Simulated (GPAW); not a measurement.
# Calculated records

```
Mo L₃ ELNES/XANES of Mo on a W site in AlWO4 from DFT
1.0
     6.34347    0.00000    0.00000
     0.00000   -6.64345    0.00000
    -3.17173    3.32173   -5.64433
Mo W Al O
1 3 4 16
Direct
  0.86718 0.86704 0.73343
  0.13338 0.13331 0.26499
  0.36696 0.36655 0.73156
  0.63508 0.63474 0.26899
  0.50022 0.00017 0.99929
  0.75053 0.24962 0.49877
  0.00046 0.50002 0.99885
  0.25009 0.75063 0.49948
  0.50101 0.69846 0.00021
  0.74864 0.96826 0.49583
  0.00132 0.20057 0.00116
  0.25111 0.47173 0.49961
  0.50091 0.30279 0.00026
  0.74809 0.52801 0.49584
  0.00150 0.80178 0.00120
  0.25042 0.02947 0.49956
  0.57729 0.87587 0.75001
  0.82543 0.12474 0.24899
  0.07556 0.37477 0.74865
  0.32562 0.62508 0.24899
  0.17397 0.87524 0.74978
  0.42526 0.12492 0.24898
  0.67535 0.37474 0.74882
  0.92450 0.62496 0.24891
# method: X-ray absorption from dipole matrix elements to empty bands, plane-wave PAW LDA (and 2 further levels or steps)
# program: GPAW 26.7.0
# settings of one run: absorber element Mo, edge L3, core hole XCH, cutoff 450 eV, 2×2×2 k-mesh, smearing width 0.04 eV, charge keyword -1 e, hole distance 6.343 Å, k mesh spectrum 3×3×3, empty bands 133, core width tabulated 1.78 eV
# cost: 7 runs, 22 min in all on 4 MPI ranks of AMD EPYC 7R43, shared host (the runs of this entry)
# notes: Only the L₃ part is meant: spin–orbit coupling of the core level isn’t computed and the L₂ copy isn’t added. The script folds with a Gaussian, whereas the core hole’s own line is a Lorentzian, so the onset is too steep and the first peak too high. The holes are only 6.3 Å apart, so the shape is probably not converged with cell size; no larger cell was run here. The mesh is coarse (0.38 Å⁻¹ between points), so small maxima may be mesh ripples.
# absorber and edge: Mo L₃, atom 1 of the ground-state input (counted from 1)
# surroundings: 2 O at 1.89 Å, 2 O at 1.98 Å and 2 O at 2.01 Å (distorted octahedral; the defect atom itself)
# highest intensity below 24 eV: 3.8 eV above the zero, height 4.12
```

[Logs are printed without paths, hosts, clocks, repeated set-up lines and the standing remarks that a program may print on its own settings, such as how far it seeks lower states.]

[Hosts, paths, dates, database ids (printed as entryN), source tags and the programs' standing remarks are cut or masked in the printed files.]

[Lists of maxima count a maximum above −3 eV only where it reaches 4 % of the highest in the window and stands out from its surroundings by 2 % of it (1.5 % where it reaches 55 %); shoulders and weaker maxima are passed over, and of the rest the first, up to two pre-edge ones and the few strongest are named.]
